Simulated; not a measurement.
Records of electronic-structure calculations.

## How settings change the result for liquid Al2O3 at 2400 K (210 atoms)

The cell holds 210 atoms: 84 Al and 126 O. Cell: a = 13.450 Å, b = 13.450 Å, c = 13.450 Å, α = 90.0°, β = 90.0°, γ = 90.0°. 210 atoms (84 Al, 126 O) placed at random at 2.92 g/cm^3, melted at 4500 K for 20 ps at fixed volume with the Morse and Coulomb pair potential with partial charges (Pedone, Malavasi, Menziani, Cormack and Segre, J. Phys. Chem. B 110, 11780 (2006)). Snapshot at the end of a hold of 20 ps at 2400 K and fixed volume. The density is a measured one.

```
method                                           : Kohn-Sham DFT, PBE, PAW (set soft_2), plane waves (and 3 further levels or steps)
program                                          : unnamed code
settings of one run                              : cutoff 420 eV, 1×1×1 k-mesh, Fermi-Dirac occupations, smearing width 0.05 eV, threads 16, repeats 1×1×1, PAW set soft 2
cost                                             : 5 runs, 2.3 min in all on 16 threads of AMD EPYC 9R45, shared host (the runs of this entry)
notes                                            : One k-point samples the zone, so gaps and level spacings can miss the band edges. At 210 atoms the run with support functions low takes roughly 3.0 times the time of plane waves (whose run also made extra analyses, so the like-for-like ratio is larger), in 13 SCF cycles against 11. The highest filled and lowest empty levels differ by 1.06 eV (at Γ alone); a semilocal functional tends to put such gaps too low. In a disordered cell it changes from sample to sample and from frame to frame. The pressure of 6.2 GPa is that of one thermal frame, in which the classical model’s bond lengths enter as well as the volume, without the kinetic term.
free energy per atom                             : -556.3365 eV/atom
pressure                                         : 6.21 GPa
r.m.s. force component                           : 2.555 eV/Å
spacing of highest filled and lowest empty level : 1.063 eV
wall time of the 5 DFT runs                      : 2.3 min
```

No finished run tests a higher cutoff or a denser k-mesh on its own, so convergence there is open. Of the numerical variants, support functions low (0.038 %) stays within 1 % of the reference. Among the changes of functional, dispersion, potentials or spin set against this reference, functional r2SCAN (500 eV) moves the forces most, by 126 meV/Å r.m.s. (4.9 %).

[Logs are printed without paths, hosts, clocks, repeated set-up lines and the standing remarks that a program may print on its own settings, such as how far it seeks lower states.]

[Hosts, paths, dates, database ids (printed as entryN), source tags and the programs' standing remarks are cut or masked in the printed files.]
